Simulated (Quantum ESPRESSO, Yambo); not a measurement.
# TlBr (Pm-3m): Bethe-Salpeter spectra with Yambo, part 3 of 3

Wanted: excitons and ε₂ of TlBr (Pm-3m).

Quantum ESPRESSO 7.5 and Yambo 5.3.0; PBE and many-body steps on it, plane waves. Known limits of the many-body steps: not at the basis limit; no spin-orbit coupling in some runs; coarse k mesh; bindings not settled in the k mesh.

So far. Step 7 (Excitons): The lowest state lies at 2.914 eV, 0.321 eV under the direct gap. Step 8 (Empty states on the mesh, 6×6×6 mesh, 66 bands): On this mesh the gap is 1.252 eV.

## (10) k mesh (6×6×6)

This step: Bethe-Salpeter equation on PBE with a scissors shift with spin-orbit coupling, plane waves, norm-conserving pseudopotentials.

Input file bse5.in:

```
optics
bss
bse
em1s
dipoles
rim_cut
RandQpts= 1000000
RandGvec= 1 RL
Chimod= "HARTREE"
BSKmod= "SEX"
BSEmod= "resonant"
BSSmod= "d"
BSENGexx= 20 Ry
BSENGBlk= 4 Ry
% BSEQptR
 1 | 1 |
%
% BSEBands
 35 | 42 |
%
% BEnRange
 0 | 5 | eV
%
% BDmRange
 0.1 | 0.1 | eV
%
BEnSteps= 101
% BLongDir
 1 | 0 | 0 |
%
% BndsRnXs
 19 | 66 |
%
NGsBlkXs= 4 Ry
% LongDrXs
 1 | 1 | 1 |
%
% KfnQP_E
 1.583 | 1.0 | 1.0 |
%
WRbsWF
FFTGvecs= 34 Ry
```

Launch:

```bash
> OMP_NUM_THREADS=2 mpirun -n 2 yambo -F bse5.in -J bse5 -C bse5 > bse5.log
```

Log:

```text
 Yambo, version 5.3.0

 [02] CORE Variables Setup
 =========================

  [... cell, symmetries and grids as in the set-up ...]

  [02.05] Energies & Occupations
  ==============================

  [X] === General ===
  [X] Electronic Temperature                        :  0.000000  0.000000 [eV K]
  [X] Bosonic    Temperature                        :  0.000000  0.000000 [eV K]
  [X] Finite Temperature mode                       : no
  [X] El. density                                   :  0.60275E+24 [cm-3]
  [X] Fermi Level                                   :  7.565577 [eV]

  [X] === Gaps and Widths ===
  [X] Conduction Band Min                           :  1.251539 [eV]
  [X] Valence Band Max                              :  0.000000 [eV]
  [X] Filled Bands                                  :   38
  [X] Empty Bands                                   :   39   66
  [X] Direct Gap                                    :  1.652492 [eV]
  [X] Direct Gap localized at k                     :   4
  [X] Indirect Gap                                  :  1.251539 [eV]
  [X] Indirect Gap between kpts                     :   4  20
  [X] Last valence band width                       :  1.849228 [eV]
  [X] 1st conduction band width                     :  4.390732 [eV]

 [03] Transferred momenta grid and indexing
 ==========================================

 [BZ sampling] Q-grid is User defined and/or read from the database

 IBZ Q-points                                      :  20
 BZ  Q-points                                      :  216

 K/Q-points units:
 rlu = crystal or reduced units; cc = cartesian coordinates; iku = interal k-units

 Q [ 1]         [rlu]:  0.000000  0.000000  0.000000
 Q [ 2]         [rlu]:  0.000000  0.000000  0.166667
[...]
X matrix size                                    :   81
  X band range                                     :   19   66
  X e/h energy range                               : -1.000000 -1.000000 [eV]
  X Time ordering                                  : T
  X Hxc Kernel                                     : HARTREE
  X Drude frequency                                :  0.000000  0.000000
  X poles                                          :  100.0000 [o/o]
  RL vectors in the sum                            :  1419
  [r,Vnl] included                                 : yes
  Field direction                                  :  0.577350E-5  0.577350E-5  0.577350E-5
  BZ energy Double Grid                            : no
  BZ energy DbGd points                            : 0
  BZ Q point size factor                           : -1.000000
  X Optical Averaged directions                    : none

 [08] Bethe Salpeter Equation driver
 ===================================

  [08.01] Bethe Salpeter Equation @q1
  ===================================

   [08.01.01] Transition pre-analysis @q1
   ======================================

   [08.01.02] Transition Groups build-up @q1
   =========================================

   [BSK] Transition groups (total):   40
   [BSK] Size (resonant):   3456
   [BSK]         (total):   3456
   [BSK] N. of matrices :  1

   [08.01.03] Loading Dipoles @q1
   ==============================

   [08.01.04] Independent Particles properties @q1
   ===============================================

   ==========================================================

   [BSE] Exchange components :   691
   [BSE] Correlation components :   81  301

    [08.01.05.01] Screened interaction header I/O
    =============================================

    [08.01.05.02] Main kernel loop
    ==============================

    [08.01.05.03] Wave-Function Phases
    ==================================

    [BSE] WF phases found       :  23.98438 [o/o]

   [08.01.06] BSE solver(s) @q1
   ============================

   [08.01.07] Diago Solver @q1
   ===========================

 [11] Game Over & Game summary
```

This step gave:

- transitions in the window: 3456
- direct gap of the transition levels: 3.235 eV
- lowest state: 2.985 eV
- first strong exciton (over a fiftieth of the strongest listed): 2.986 eV
- binding of the lowest state below the direct gap: 0.2502 eV
- Coulomb term of one mesh cell: 0.2797 eV

The binding is 0.89 times the screened Coulomb term of one mesh cell (0.28 eV), so it is not shown settled.

The lowest state lies at 2.985 eV, 0.250 eV under the direct gap.

The window of bands is narrower than in the first exciton run, so this row is not like for like with it.

The program warns that the window of bands cuts a degenerate level, which breaks the symmetry of states and spectrum.

## (11) Spectrum in a wider window

Input file bse6.in:

```
optics
bss
bse
em1s
dipoles
rim_cut
RandQpts= 1000000
RandGvec= 1 RL
Chimod= "HARTREE"
BSKmod= "SEX"
BSEmod= "resonant"
BSSmod= "h"
BSENGexx= 20 Ry
BSENGBlk= 4 Ry
% BSEQptR
 1 | 1 |
%
% BSEBands
 31 | 44 |
%
% BEnRange
 0 | 8 | eV
%
% BDmRange
 0.1 | 0.1 | eV
%
BEnSteps= 161
% BLongDir
 1 | 0 | 0 |
%
% BndsRnXs
 19 | 66 |
%
NGsBlkXs= 4 Ry
% LongDrXs
 1 | 1 | 1 |
%
% KfnQP_E
 1.583 | 1.0 | 1.0 |
%
BSHayTrs= -0.02
FFTGvecs= 34 Ry
```

Launch:

```bash
> OMP_NUM_THREADS=2 mpirun -n 2 yambo -F bse6.in -J bse6,bse5_W -C bse6 > bse6.log
```

Log:

```text
 Yambo, version 5.3.0

 [02] CORE Variables Setup
 =========================

  [... cell, symmetries and grids as in the set-up ...]

  [02.05] Energies & Occupations
  ==============================

  [X] === General ===
  [X] Electronic Temperature                        :  0.000000  0.000000 [eV K]
  [X] Bosonic    Temperature                        :  0.000000  0.000000 [eV K]
  [X] Finite Temperature mode                       : no
  [X] El. density                                   :  0.60275E+24 [cm-3]
  [X] Fermi Level                                   :  7.565577 [eV]

  [X] === Gaps and Widths ===
  [X] Conduction Band Min                           :  1.251539 [eV]
  [X] Valence Band Max                              :  0.000000 [eV]
  [X] Filled Bands                                  :   38
  [X] Empty Bands                                   :   39   66
  [X] Direct Gap                                    :  1.652492 [eV]
  [X] Direct Gap localized at k                     :   4
  [X] Indirect Gap                                  :  1.251539 [eV]
  [X] Indirect Gap between kpts                     :   4  20
  [X] Last valence band width                       :  1.849228 [eV]
  [X] 1st conduction band width                     :  4.390732 [eV]

 [03] Transferred momenta grid and indexing
 ==========================================

 IBZ Q-points                                      :  20
 BZ  Q-points                                      :  216

 K/Q-points units:
 rlu = crystal or reduced units; cc = cartesian coordinates; iku = interal k-units

 Q [ 1]         [rlu]:  0.000000  0.000000  0.000000
 Q [ 2]         [rlu]:  0.000000  0.000000  0.166667
 Q [ 3]         [rlu]:  0.000000  0.000000  0.333333
[...]
[coarse-grid] Minimum Bare Gap        [ev]:  1.251539
  [coarse-grid] Minimum Gap Correction  [ev]:  1.583000

  Eqp @ K [ 1]
  -125.0901 -125.0901  -85.3289  -85.3289  -65.1193  -65.1193  -65.1193  -65.1193
  -60.17029 -60.17029 -60.17029 -60.17029 -59.08565 -59.08565 -59.08551 -59.08551
  -59.08551 -59.08551 -13.79723 -13.79723 -11.30956 -11.30956 -11.30956 -11.30956
[...]
17.50209  17.50209
  Eqp @ K [ 2]
[...]
20.02696  20.02705
  Eqp @ K [ 3]
[...]
20.87558  20.87559
[...]
Eqp @ K [ 8]
[...]
Eqp @ K [ 9]
[...]
21.47809  21.47810
  -60.17029 -60.17029 -60.17027 -60.17027 -59.08567 -59.08567 -59.08550 -59.08550
     [... 85 further rows ...]
   18.37979  18.37979  19.04348  19.04348  19.04349  19.04349  20.90877  20.90880
   21.91244  21.91244

 [06] Dipoles
 ============

  [06.01] Setup: observables and procedures
  =========================================

  [WARNING] [r,Vnl^pseudo] included in position and velocity dipoles.

  [WARNING] In case H contains other non local terms, these are neglected

 [07] Static Dielectric Matrix
 =============================

    [08.01.05.02] Main kernel loop
    ==============================

    [08.01.05.03] Wave-Function Phases
    ==================================

    [BSE] WF phases found       :  23.60119 [o/o]

   [08.01.06] BSE solver(s) @q1
   ============================

   [08.01.07] Haydock Solver in the optics basis @q1 using the hermitian scheme
   ============================================================================

   Accuracy (requested)      : -0.020000 [o/o]

   [WARNING] [EPS_extend] Possible inaccuracy in the EPS prolungation

   [WARNING] [EPS_extend] Possible inaccuracy in the EPS prolungation

   [WARNING] [EPS_extend] Possible inaccuracy in the EPS prolungation

[...]
[WARNING] [EPS_extend] Possible inaccuracy in the EPS prolungation

   [WARNING] [EPS_extend] Possible inaccuracy in the EPS prolungation
   Iterations                :  100

 [11] Game Over & Game summary
```

This step gave:

| Item | Value |
| --- | --- |
| transitions in the window | 10368 |
| direct gap of the transition levels | 3.235 eV |

## (12) The runs together

```
                       run   mesh  transitions  broadening (eV)  direct gap (eV)  lowest state (eV)  binding (eV)  mesh cell's term (eV)  tallest peak (eV)  height
                  excitons  4×4×4         1536              0.1            3.235              2.914         0.321                  0.356                  -       -
            k mesh (6×6×6)  6×6×6         3456              0.1            3.235              2.985         0.250                  0.280               4.60    15.8
spectrum in a wider window  6×6×6        10368              0.1            3.235                  -             -                      -               4.60    17.3
```

## (13) Summary of results

```yaml
excitons: lowest state 2.914 eV (not settled in the k mesh)
k_mesh_6x6x6: lowest state 2.985 eV (not settled in the k mesh)
spectrum_in_a_wider_window: tallest peak 4.6 eV
```

**Reading.** On the 4×4×4 mesh the lowest exciton lies at 2.914 eV, 0.321 eV below the direct gap; one cell of the mesh carries a screened Coulomb term of 0.36 eV, so this binding is not shown settled. k mesh (6×6×6), against «excitons (4×4×4)»: the lowest state moves by +0.071 eV (keys changed: BSEBands, the mesh and the band window). Spectrum in a wider window, against «k mesh (6×6×6)»: the tallest peak stays (keys changed: BSEBands, BSSmod, BSHayTrs, BEnRange, BEnSteps and the band window). Lines within a few meV of each other can be one level split by numerical noise, or distinct levels. Screening is static and electronic alone, and only transitions inside the band window count. The 4×4×4 mesh is coarse for this cell, which bears on the long-range parts of exchange and screening.

[Paths, hosts, dates, memory and timing lines, banners, echoed tables and standing remarks are left out of the program output.]

[Logs are printed without paths, hosts, clocks, repeated set-up lines and the standing remarks that a program may print on its own settings, such as how far it seeks lower states.]

[Runs of the session that timed out or met a known fault of the program may be left out.]

[Hosts, paths, dates, database ids (printed as entryN), source tags and the programs' standing remarks are cut or masked in the printed files.]
